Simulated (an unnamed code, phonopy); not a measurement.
## LiBr: energy less the reference against volume, fitted and tested on a withheld row

System: LiBr, 1 Li and 1 Br in the cell, space group Fm-3m. From the study “LiBr (Fm-3m): phonons against volume”.

Method: DFT LDA, scalar-relativistic, plane waves, PAW (unnamed code). Settings shared by all rows: cutoff 420 eV.

Results; the value marked ? is withheld:

```csv
volume (Å³/atom),energy less the reference (meV/atom)
18.153,1.858
18.434,0.452
18.715,0.000
18.995,0.421
19.276,1.648
19.65,?
```

**Question.** What energy less the reference should the row at volume = 19.65 Å³/atom hold? Fit a suitable law to the other rows.

**Law.** Energy against volume follows the Birch–Murnaghan form, which is a polynomial in the Eulerian strain: second order (which fixes B′ at 4), a parabola in t = (V/18.995)^(−2/3) − 1. In symbols, E = c0 + c1 t + c2 t², with energy less the reference in meV/atom.

**Fit.** Least squares on 5 rows gives c0 = 0.41784, c1 = -84.6785 and c2 = 4286.84.

```csv
volume (Å³/atom),t,computed,fit,computed − fit
18.153,0.030688,1.858,1.8564,0.0016
18.434,0.020187,0.452,0.4554,-0.0034
18.715,0.0099495,0.000,-0.0003,0.0003
18.995,0,0.421,0.4178,0.0032
19.276,-0.0097422,1.648,1.6497,-0.0017
```

The slope vanishes at t = 0.009877, so the minimum lies at V = 18.995 × (1 + t)^(−3/2) = 18.72 Å³/atom. There B = V d²E/dV² = (4/9)(1 + t)² (d²E/dt²) / V = 33.3 GPa.

**Prediction.** At volume = 19.65 Å³/atom, t = -0.022348, so the law predicts 4.4511 meV/atom. The computed value is 4.436 meV/atom, 0.0151 below the prediction. The row lies beyond the fitted rows, so this is an extrapolation. The miss is 6.5 times the rms residual of the fit, 0.0023.

Measured cost of this study's runs, whether or not they are used above (unnamed code, LDA, LiBr, 2 atoms, cutoff 420 eV), all on 4 threads of Arm Neoverse N1, shared host:

| run | k-mesh | q-mesh | runs | wall time |
| --- | --- | --- | --- | --- |
| SCF | 6×6×6 | – | 1 | 0.5 s |
| cell relaxation | 8×8×8 | – | 3 | 1.1 to 1.7 s each |
| DFPT phonons | 8×8×8 | 4×4×4 | 6 | 64 to 68 s each |
| SCF | 8×8×8 | – | 5 | 0.54 to 0.65 s each |

[Logs are printed without paths, hosts, clocks, repeated set-up lines and the standing remarks that a program may print on its own settings, such as how far it seeks lower states.]

[Hosts, paths, dates, database ids (printed as entryN), source tags and the programs' standing remarks are cut or masked in the printed files.]

[A step with changed settings may run another functional than the one named; its input shows which.]
